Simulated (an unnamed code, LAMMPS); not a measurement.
# Glassy 77SiO2-13Al2O3-5Na2O-5K2O (mol %) (127 atoms): a short ab initio trajectory

Wanted: a short trajectory of glassy 77SiO2-13Al2O3-5Na2O-5K2O (mol %) (127 atoms) with its pair distributions.

Main program and level: unnamed code; Kohn-Sham DFT, PBE, PAW (set soft_2), plane waves.

## (1) Set-up

The cell holds 127 atoms: 30 Si, 10 Al, 4 Na, 4 K and 79 O. Cell: a = 11.970 Å, b = 11.970 Å, c = 11.970 Å, α = 90.0°, β = 90.0°, γ = 90.0°. 127 atoms (30 Si, 10 Al, 4 Na, 4 K, 79 O) placed at random at 2.41 g/cm³, melted at 4000 K for 10 ps at fixed volume with the Morse and Coulomb pair potential with partial charges (Pedone, Malavasi, Menziani, Cormack and Segre, J. Phys. Chem. B 110, 11780 (2006)). Quenched from 4000 K to 300 K at 500 K/ps and fixed volume, held 10 ps at zero pressure, then minimised at fixed cell.

Limits known from the start: The quench rate of 500 K/ps far exceeds what a furnace or splat quench reaches, so expect more defects and frozen-in strain than in a real sample. The starting topology of bonds comes from the classical model, and needn't be the one that DFT or experiment would give. Only the Γ point is sampled, in a cell whose shortest periodic width is 12 Å.

## (2) Making the structure

A classical potential supplies the starting structure, since it reaches far longer times than DFT.

This step: classical MD, Morse and Coulomb pair potential with partial charges (Pedone, Malavasi, Menziani, Cormack and Segre, J. Phys. Chem. B 110, 11780 (2006)) (LAMMPS 22 Jul 2025 - Update 4).

in.lmp

```
# melt-quench of Si30Al10Na4K4O79
units metal
atom_style charge
boundary p p p
region box block 0 12.1834 0 12.1834 0 12.1834
create_box 5 box
mass 1 28.0850   # Si
mass 2 26.9815   # Al
mass 3 22.9898   # Na
mass 4 39.0983   # K
mass 5 15.9990   # O
create_atoms 1 random 30 305170 NULL overlap 1.5 maxtry 2000
create_atoms 2 random 10 305177 NULL overlap 1.5 maxtry 2000
create_atoms 3 random 4 305184 NULL overlap 1.5 maxtry 2000
create_atoms 4 random 4 305191 NULL overlap 1.5 maxtry 2000
create_atoms 5 random 79 305198 NULL overlap 1.5 maxtry 2000
pair_style hybrid/overlay pedone 5.5 coul/long 8.0
pair_coeff * * coul/long
pair_coeff 1 5 pedone 0.340554 2.006700 2.100000 1   # Si-O
pair_coeff 2 5 pedone 0.361581 1.900442 2.164818 0.9   # Al-O
pair_coeff 3 5 pedone 0.023363 1.763867 3.006315 5   # Na-O
pair_coeff 4 5 pedone 0.011612 2.062605 3.305308 5   # K-O
pair_coeff 5 5 pedone 0.042395 1.379316 3.618701 22   # O-O
set type 1 charge 2.4
set type 2 charge 1.8
set type 3 charge 0.6
set type 4 charge 0.6
set type 5 charge -1.2
kspace_style pppm 1.0e-4
neigh_modify delay 0 every 1 check yes
thermo_style custom step time temp pe press density
thermo_modify norm yes
timestep 0.002
thermo 100
# [... 18 lines left out ...]
thermo 1666
fix md all npt temp 300 300 0.2 iso 0 0 2
run 5000 post no
unfix md
thermo 100
min_style cg
minimize 0 1e-3 2000 20000
write_dump all custom glass.dump id type xs ys zs modify sort id
```

On the command line:

```bash
$ lmp -in in.lmp -log none -nocite
```

Numbers of over 12 decimals in the logs are rounded to 6 here.

The log of the run:

```text
LAMMPS (22 Jul 2025 - Update 4)
Created orthogonal box = (0 0 0) to (12.1834 12.1834 12.1834)
Created 30 atoms
Created 10 atoms
Created 4 atoms
Created 4 atoms
Created 79 atoms
PPPM initialization ...
  G vector (1/distance) = 0.37205434
  grid = 12 12 12
  estimated relative force accuracy = 9.5367192e-05
   Step          Time           Temp          PotEng         Press         Density
         0   0              0             -2.7486198      451517.78      2.4099777
       100   0.2            0             -15.376431     -20738.1        2.4099777
       123   0.246          0             -15.428065     -40620.835      2.4099777
[... 40 lines left out ...]
     13328   26.656         300.89285     -15.553085     -2566.3984      2.5007818
     14700   29.4           328.71636     -15.554847      4805.1434      2.5411887
   Step          Time           Temp          PotEng         Press         Density
     14700   29.4           328.71636     -15.554854      4800.2592      2.5411887
     14734   29.468         328.71636     -15.596535      1521.307       2.5411887
Minimization stats:
  Stopping criterion = linesearch alpha is zero
  Energy initial, next-to-last, final =
     -15.5548535234736  -15.5965353688657  -15.5965353688657
  Force two-norm initial, final = 14.564293 0.45238112
  Iterations, force evaluations = 34 103
```

## (3) Dynamics at 600 K

A Nosé–Hoover thermostat steers the temperature while disturbing the dynamics little. The time step is 1.0 fs.

input.yaml

```yaml
crystal:
  lattice:
    - [11.96999, 0.0, 0.0]
    - [0.0, 11.96999, 0.0]
    - [0.0, 0.0, 11.96999]
  atoms:
    - { symbol: Si, position: [0.62824, 0.79332, 0.333] }
    - { symbol: Si, position: [0.89574, 0.39599, 0.66279] }
    - { symbol: Si, position: [0.25098, 0.37411, 0.52881] }
    - { symbol: Si, position: [0.58494, 0.10559, 0.89909] }
    - { symbol: Si, position: [0.58371, 0.84968, 0.70589] }
    - { symbol: Si, position: [0.40437, 0.9643, 0.03612] }
    - { symbol: Si, position: [0.36697, 0.25712, 0.28134] }
    - { symbol: Si, position: [0.20546, 0.40501, 0.94881] }
    - { symbol: Si, position: [0.03034, 0.5978, 0.26849] }
    - { symbol: Si, position: [0.882, 0.79606, 0.26021] }
    - { symbol: Si, position: [0.58856, 0.63817, 0.1359] }
    - { symbol: Si, position: [0.56108, 0.41739, 0.66378] }
    - { symbol: Si, position: [0.45939, 0.05863, 0.67391] }
    - { symbol: Si, position: [0.25381, 0.70409, 0.34859] }
    - { symbol: Si, position: [0.97899, 0.49239, 0.04056] }
    - { symbol: Si, position: [0.30729, 0.50227, 0.72616] }
    - { symbol: Si, position: [0.67038, 0.45634, 0.29098] }
    - { symbol: Si, position: [0.87528, 0.87152, 0.0063] }
    - { symbol: Si, position: [0.25378, 0.17062, 0.05908] }
    - { symbol: Si, position: [0.7748, 0.34193, 0.09256] }
    - { symbol: Si, position: [0.40794, 0.91226, 0.29961] }
    - { symbol: Si, position: [0.9933, 0.99501, 0.38108] }
    - { symbol: Si, position: [0.57182, 0.64378, 0.54013] }
    - { symbol: Si, position: [0.00993, 0.40203, 0.44477] }
    - { symbol: Si, position: [0.83783, 0.11988, 0.9738] }
    - { symbol: Si, position: [0.23229, 0.08107, 0.40256] }
    - { symbol: Si, position: [0.67404, 0.74079, 0.90919] }
    - { symbol: Si, position: [0.98068, 0.81709, 0.76192] }
    - { symbol: Si, position: [0.80211, 0.9705, 0.63274] }
    - { symbol: Si, position: [0.58437, 0.36345, 0.92169] }
    - { symbol: Al, position: [0.54958, 0.21523, 0.47486] }
    - { symbol: Al, position: [0.22715, 0.15546, 0.66574] }
    [... 89 atom lines left out ...]
    - { symbol: O, position: [0.54038, 0.09827, 0.77524] }
    - { symbol: O, position: [0.2428, 0.44982, 0.82624] }
    - { symbol: O, position: [0.69566, 0.19707, 0.43639] }
    - { symbol: O, position: [0.75008, 0.83556, 0.97006] }
    - { symbol: O, position: [0.48807, 0.11035, 0.55697] }
    - { symbol: O, position: [0.60148, 0.387, 0.79068] }
kpoints:
  mp_grid: { grid: [1, 1, 1] }
hamiltonian:
  xc: pbe
scf:
  occupations: { method: fermi_dirac, width: 0.05 }
output:
  forces: true
md:
  timestep: 1.0
  n_steps: 114
  ensemble: nvt_nose_hoover
  temperature: 600
  initial_velocities: maxwell_boltzmann
  seed: 1618
```

On the command line:

```bash
$ dft run input.yaml --threads 4 --pin off --max-ram 8192MiB --backend cpu --events-out ev --progress --plain --runs-dir out
```

The log of the run:

```text
Warning: md: disabling space-group detection — thermal motion breaks the input geometry's symmetry, so no spatial operation reduces the k-mesh or symmetrises the density; time reversal is kept, so that k and −k are solved as one point where they differ and the mesh holds both, and exact exchange and, on two spinor components, a DFT+U term hold to it where the run has them: [...]
Engine: dft, x86_64-unknown-linux-gnu
Pseudopotentials: kind: paw
Pseudopotential: Si, paw, valence charge 4, recommended cutoff 420 eV (normal), Si.paw
Pseudopotential: Al, paw, valence charge 3, recommended cutoff 420 eV (normal), Al.paw
Pseudopotential: Na, paw, valence charge 9, recommended cutoff 420 eV (normal), Na.paw
Pseudopotential: K, paw, valence charge 9, recommended cutoff 420 eV (normal), K.paw
Pseudopotential: O, paw, valence charge 6, recommended cutoff 420 eV (normal), O.paw
[... 5 lines on functional and potentials left out ...]
Crystal: 127 atoms, lattice volume = 1715.068 Å³
Basis set: ecut = 420 eV, 33401 PW (Γ), exchange–correlation on 162×162×162 points (8 copies of the dense FFT grid, shifted against one another)
Bands: 475, of which v1, the nominal top of the filled ones, is band 348 counted from 1 (347 counted from 0)
Symmetry: 1 space group operations
k-points: 1
[... 11 lines on functional and potentials left out ...]
Initial density: superposition of atomic densities (neutral atoms: chi_scale 0, normalization atom), corrected by the library's trained network
Initial wavefunctions: pseudopotential atomic-orbital guess
Functional: x = pbe(κ = 0.804, μ = 0.219515), c = pbe(β = 0.066725)
SCF iter   1: F=—  HF=-81511.836510 eV  |F-HF|=—  |Δ(HF+E_count)|=         —  Δρ=2.17e-3  dr2=1.21e-1  ethr=1.77e-3  ⟨swp⟩=5.0  Hψ=2053  notcnv=0  defer=118
preconditioner: auto → Resta (q_TF=auto, 2.348 Å⁻¹)  ε∞=3.0  [insulator: Δε(μ)=3.094 eV  Ē_g=16.628 eV  σ=0.050 eV  W_gap=1.00  n_scr=388 (ndim 8)  ℏωp=23.4 eV  f_vac=0.150  D(μ)=0.00/eV (n_scr^D=0)  ε∞_Penn≈3.0]
SCF iter   2: F=—  HF=-81511.830126 eV  |F-HF|=—  |Δ(HF+E_count)|=   6.38e-3  Δρ=1.22e-3  dr2=2.90e-2  ethr=1.73e-5  ⟨swp⟩=2.0  Hψ=881  notcnv=0  defer=120
SCF iter   3: F=—  HF=-81511.831533 eV  |F-HF|=—  |Δ(HF+E_count)|=   1.41e-3  Δρ=5.37e-4  dr2=9.55e-3  ethr=4.17e-6  ⟨swp⟩=2.0  Hψ=603  notcnv=0  defer=120
SCF iter   4: F=—  HF=-81511.831274 eV  |F-HF|=—  |Δ(HF+E_count)|=   2.59e-4  Δρ=2.13e-4  dr2=8.42e-4  ethr=1.37e-6  ⟨swp⟩=2.0  Hψ=690  notcnv=0  defer=120
SCF iter   5: F=—  HF=-81511.831310 eV  |F-HF|=—  |Δ(HF+E_count)|=   3.61e-5  Δρ=1.07e-4  dr2=1.84e-4  ethr=1.21e-7  ⟨swp⟩=2.0  Hψ=879  notcnv=0  defer=122
SCF iter   6: F=—  HF=-81511.831321 eV  |F-HF|=—  |Δ(HF+E_count)|=   1.13e-5  Δρ=2.70e-5  dr2=1.22e-5  ethr=2.64e-8  ⟨swp⟩=2.0  Hψ=685  notcnv=0  defer=122
SCF iter   7: F=—  HF=-81511.835110 eV  |F-HF|=—  |Δ(HF+E_count)|=   3.79e-3  Δρ=1.37e-5  dr2=2.48e-6  ethr=1.75e-9  ⟨swp⟩=2.0  Hψ=701  notcnv=0  defer=122
SCF iter   8: F=—  HF=-81511.835111 eV  |F-HF|=—  |Δ(HF+E_count)|=   1.24e-6  Δρ=5.14e-6  dr2=4.07e-7  ethr=3.57e-10  ⟨swp⟩=2.0  Hψ=684  notcnv=0  defer=122
SCF iter   9: F=-81511.835111 eV  HF=-81511.835111 eV  |F-HF|=4.23e-9  |Δ(HF+E_count)|=   2.02e-7  Δρ=1.90e-6  dr2=5.50e-8  ethr=1.44e-11  ⟨swp⟩=4.0  Hψ=1426  notcnv=0
SCF 1 converged in 9 iterations: F = -81511.835111 eV  dr2 = 5.50e-8
  greatest PAW one-centre occupation: 0.999 electrons in one spin orbital (limit 2), on the Na atom at site 42 (counted from 0), in its partial waves of l = 0
md step     0: t =     0.00 fs  T =   600.0 K  F+E_penalty+E_count = -81511.83511143 eV  E_kin = 9.772056 eV  conserved = -81502.06305551 eV  (9 SCF iters)
[... from here on, the SCF cycles and remarks between the steps are left out ...]
md step     1: t =     1.00 fs  T =   587.7 K  F+E_penalty+E_count = -81511.63229419 eV  E_kin = 9.571120 eV  conserved = -81502.06117948 eV  (9 SCF iters)
md step     2: t =     2.00 fs  T =   566.6 K  F+E_penalty+E_count = -81511.28560312 eV  E_kin = 9.227901 eV  conserved = -81502.05775358 eV  (8 SCF iters)
md step     3: t =     3.00 fs  T =   540.0 K  F+E_penalty+E_count = -81510.84847394 eV  E_kin = 8.795225 eV  conserved = -81502.05344658 eV  (9 SCF iters)
md step     4: t =     4.00 fs  T =   512.0 K  F+E_penalty+E_count = -81510.38817585 eV  E_kin = 8.339590 eV  conserved = -81502.04909405 eV  (9 SCF iters)
md step     5: t =     5.00 fs  T =   486.8 K  F+E_penalty+E_count = -81509.97280593 eV  E_kin = 7.928343 eV  conserved = -81502.04550416 eV  (4 SCF iters)
md step     6: t =     6.00 fs  T =   467.7 K  F+E_penalty+E_count = -81509.65861445 eV  E_kin = 7.617175 eV  conserved = -81502.04328033 eV  (4 SCF iters)
md step     7: t =     7.00 fs  T =   456.9 K  F+E_penalty+E_count = -81509.48058426 eV  E_kin = 7.440842 eV  conserved = -81502.04268901 eV  (4 SCF iters)
md step     8: t =     8.00 fs  T =   454.9 K  F+E_penalty+E_count = -81509.44815086 eV  E_kin = 7.408900 eV  conserved = -81502.04364144 eV  (3 SCF iters)
md step     9: t =     9.00 fs  T =   460.9 K  F+E_penalty+E_count = -81509.54635502 eV  E_kin = 7.506775 eV  conserved = -81502.04578120 eV  (4 SCF iters)
md step    10: t =    10.00 fs  T =   472.8 K  F+E_penalty+E_count = -81509.74124310 eV  E_kin = 7.701033 eV  conserved = -81502.04860936 eV  (8 SCF iters)
md step    11: t =    11.00 fs  T =   487.9 K  F+E_penalty+E_count = -81509.98758625 eV  E_kin = 7.946975 eV  conserved = -81502.05160616 eV  (4 SCF iters)
md step    12: t =    12.00 fs  T =   503.3 K  F+E_penalty+E_count = -81510.23704160 eV  E_kin = 8.196704 eV  conserved = -81502.05431522 eV  (4 SCF iters)
md step    13: t =    13.00 fs  T =   516.1 K  F+E_penalty+E_count = -81510.44539215 eV  E_kin = 8.406314 eV  conserved = -81502.05639459 eV  (3 SCF iters)
md step    14: t =    14.00 fs  T =   524.4 K  F+E_penalty+E_count = -81510.57810906 eV  E_kin = 8.541444 eV  conserved = -81502.05763124 eV  (4 SCF iters)
md step    15: t =    15.00 fs  T =   526.9 K  F+E_penalty+E_count = -81510.61391647 eV  E_kin = 8.580855 eV  conserved = -81502.05793873 eV  (4 SCF iters)
md step    16: t =    16.00 fs  T =   523.0 K  F+E_penalty+E_count = -81510.54624459 eV  E_kin = 8.517881 eV  conserved = -81502.05736267 eV  (4 SCF iters)
md step    17: t =    17.00 fs  T =   513.3 K  F+E_penalty+E_count = -81510.38255681 eV  E_kin = 8.359769 eV  conserved = -81502.05607909 eV  (3 SCF iters)
md step    18: t =    18.00 fs  T =   498.9 K  F+E_penalty+E_count = -81510.14165477 eV  E_kin = 8.125020 eV  conserved = -81502.05436518 eV  (4 SCF iters)
md step    19: t =    19.00 fs  T =   481.3 K  F+E_penalty+E_count = -81509.84932797 eV  E_kin = 7.839083 eV  conserved = -81502.05255117 eV  (4 SCF iters)
md step    20: t =    20.00 fs  T =   462.3 K  F+E_penalty+E_count = -81509.53317103 eV  E_kin = 7.529245 eV  conserved = -81502.05094901 eV  (8 SCF iters)
md step    21: t =    21.00 fs  T =   443.3 K  F+E_penalty+E_count = -81509.21775282 eV  E_kin = 7.219885 eV  conserved = -81502.04976427 eV  (4 SCF iters)
md step    22: t =    22.00 fs  T =   425.5 K  F+E_penalty+E_count = -81508.92135326 eV  E_kin = 6.929250 eV  conserved = -81502.04905314 eV  (4 SCF iters)
md step    23: t =    23.00 fs  T =   409.4 K  F+E_penalty+E_count = -81508.65495940 eV  E_kin = 6.668432 eV  conserved = -81502.04873788 eV  (4 SCF iters)
[...]
md step   107: t =   107.00 fs  T =   485.7 K  F+E_penalty+E_count = -81508.47729041 eV  E_kin = 7.910980 eV  conserved = -81502.04936628 eV  (4 SCF iters)
md step   108: t =   108.00 fs  T =   495.3 K  F+E_penalty+E_count = -81508.61901371 eV  E_kin = 8.066929 eV  conserved = -81502.04998657 eV  (3 SCF iters)
md step   109: t =   109.00 fs  T =   504.3 K  F+E_penalty+E_count = -81508.75101410 eV  E_kin = 8.213404 eV  conserved = -81502.05053583 eV  (4 SCF iters)
md step   110: t =   110.00 fs  T =   512.2 K  F+E_penalty+E_count = -81508.86497112 eV  E_kin = 8.342124 eV  conserved = -81502.05092557 eV  (9 SCF iters)
md step   111: t =   111.00 fs  T =   518.7 K  F+E_penalty+E_count = -81508.95511382 eV  E_kin = 8.447327 eV  conserved = -81502.05108766 eV  (4 SCF iters)
md step   112: t =   112.00 fs  T =   523.5 K  F+E_penalty+E_count = -81509.01930292 eV  E_kin = 8.526859 eV  conserved = -81502.05097571 eV  (4 SCF iters)
md step   113: t =   113.00 fs  T =   527.0 K  F+E_penalty+E_count = -81509.05972577 eV  E_kin = 8.582862 eV  conserved = -81502.05058144 eV  (4 SCF iters)
md step   114: t =   114.00 fs  T =   529.4 K  F+E_penalty+E_count = -81509.08288658 eV  E_kin = 8.621733 eV  conserved = -81502.04996900 eV  (8 SCF iters)
SCF converged after 8 iterations
Free energy (F): -81509.082887 eV
Harris-Foulkes:  -81509.082887 eV  (|F-HF|=3.96e-8)
Internal energy: -81509.082887 eV  (E = F + TS)
E sigma→0 (E₀):  -81509.082887 eV
Fermi energy:    6.069552 eV
--- Per-component energies (eV) ---
  E_band       = -3672.074489
  E_kinetic    = 17164.710021
  E_local      = -47875.803621  (includes V_loc(G=0)·N_el)
  E_nonlocal   = 5116.626169
  E_hartree    = 17641.119493
  E_xc         = -8646.944326
  E_vxc        = -10081.064680  (∫ρ·V_xc dr)
  E_paw        = -36786.903718  (= ΣΔE_a)
  E_vpaw       = -3278.982997  (= ΣTr[D̂ρ^β])
  E_aug_tail   = 0.199983  (compensation charges beyond the density's cutoff)
  E_ewald      = -28122.086888
  E_smearing   = -0.000000  (= −TS)
  E_closure    = -0.000000  (closes the sum)
  Σ components = -81509.082887   (vs F -81509.082887, Δ=0.00e0)
--- Forces (eV/Å), atoms counted from 1 ---
  atom   1  Si     0.85414424    -0.72353393    -0.51734299
  atom   2  Si    -0.67060883    -0.00195081     0.08635072
  atom   3  Si     1.99582739    -1.23587508     1.33925560
  atom   4  Si     1.17100986     0.17206525     2.70056691
  atom   5  Si    -0.65545165    -3.03210030    -0.40693934
  atom   6  Si    -0.40065685    -1.50257495    -0.62586838
  atom   7  Si     1.86285752     1.22312755     2.45515343
  atom   8  Si     0.58509929     0.47375533    -1.14162707
  atom   9  Si     1.81466543     0.02937233     0.58080773
  atom  10  Si     1.26506604     1.45312789     1.65423652
  atom  11  Si    -2.93839826    -1.06153116     0.74048984
  atom  12  Si     1.30627767    -0.52529572     1.00229704
  atom  13  Si    -0.75440311    -1.51756286     4.18231450
  atom  14  Si    -1.23194296    -0.90754718    -0.82459179
[...]
atom 126  O      0.88857063     1.12216757    -2.67127605
  atom 127  O     -0.39625759     0.08600137    -0.52877457
  max |Σ_I F_I| component: 1.51e-4 eV/Å
--- MD trajectory: 114 steps, t = 0.0 → 114.0 fs ---
  final state: T = 529.4 K   F+E_penalty+E_count = -81509.08288658 eV   E_kin = 8.621733 eV
  conserved energy: peak-to-peak 2.037e-2 eV (1.604e-4 eV/atom) over 114.0 fs
```

Elapsed: 18 min, on 4 threads of AMD EPYC 7R43, shared host; peak memory 2.7 GiB; 70 min of CPU time.

In the SCF lines HF is the Harris–Foulkes energy and dr2 the Hartree energy of the density residual, in eV; the loop may stop once dr2 is under the threshold and the program's other checks hold. Hψ counts applications of the Hamiltonian.

The program notes that it switched symmetry off.

The trajectory, sampled:

| time (fs) | T (K) | potential (meV/atom) | conserved (meV/atom) |
| --- | --- | --- | --- |
| 0.0 | 600 | 0.0 | 0.00 |
| 8.0 | 455 | 18.8 | 0.15 |
| 15.0 | 527 | 9.6 | 0.04 |
| 23.0 | 409 | 25.0 | 0.11 |
| 30.0 | 355 | 32.4 | 0.11 |
| 38.0 | 391 | 28.4 | 0.12 |
| 46.0 | 512 | 13.8 | 0.07 |
| 53.0 | 520 | 14.1 | 0.10 |
| 61.0 | 514 | 16.2 | 0.10 |
| 68.0 | 517 | 16.9 | 0.10 |
| 76.0 | 519 | 18.0 | 0.09 |
| 84.0 | 533 | 17.4 | 0.11 |
| 91.0 | 566 | 14.3 | 0.07 |
| 99.0 | 450 | 30.1 | 0.13 |
| 106.0 | 476 | 27.6 | 0.11 |
| 114.0 | 529 | 21.7 | 0.10 |

Mean square displacement from the first frame to the last: Si 0.055 Å², Al 0.064 Å², Na 0.25 Å², K 0.29 Å², O 0.095 Å².

The mean square displacement by time lag:

| time lag (fs) | Al (Å²) | K (Å²) | Na (Å²) | O (Å²) | Si (Å²) |
| --- | --- | --- | --- | --- | --- |
| 1.0 | 4.7e-5 | 3.5e-5 | 3.5e-5 | 7.6e-5 | 4.2e-5 |
| 5.0 | 0.00113 | 8.8e-4 | 8.8e-4 | 0.00186 | 0.00101 |
| 8.0 | 0.00279 | 0.00224 | 0.00224 | 0.00458 | 0.00246 |
| 12.0 | 0.00584 | 0.00502 | 0.00498 | 0.00961 | 0.00499 |
| 17.0 | 0.0104 | 0.00998 | 0.00984 | 0.0171 | 0.00851 |
| 22.0 | 0.0151 | 0.0165 | 0.0162 | 0.0250 | 0.0118 |
| 24.0 | 0.0168 | 0.0196 | 0.0191 | 0.0280 | 0.0130 |
| 29.0 | 0.0206 | 0.0282 | 0.0273 | 0.0354 | 0.0155 |
| 33.0 | 0.0229 | 0.0360 | 0.0347 | 0.0409 | 0.0173 |
| 36.0 | 0.0242 | 0.0424 | 0.0407 | 0.0450 | 0.0185 |
| 40.0 | 0.0254 | 0.0516 | 0.0494 | 0.0501 | 0.0201 |
| 45.0 | 0.0265 | 0.0639 | 0.0612 | 0.0561 | 0.0222 |
| 50.0 | 0.0273 | 0.0771 | 0.0740 | 0.0614 | 0.0244 |
| 52.0 | 0.0277 | 0.0826 | 0.0794 | 0.0633 | 0.0253 |
| 57.0 | 0.0291 | 0.0969 | 0.0932 | 0.0677 | 0.0277 |

Over the second half of 114 fs the temperature averages 512 K with swings of 32 K r.m.s. The conserved energy stays within 0.16 meV/atom, peak to peak. From first frame to last K has the largest mean square displacement, 0.29 Å² at the end; the farthest move is 0.94 Å. The run spans 0.11 ps, too short for its means to be equilibrium values.

(Continued in part 2 of 2.)

[Logs are printed without paths, hosts, clocks, repeated set-up lines and the standing remarks that a program may print on its own settings, such as how far it seeks lower states.]

[Hosts, paths, dates, database ids (printed as entryN), source tags and the programs' standing remarks are cut or masked in the printed files.]
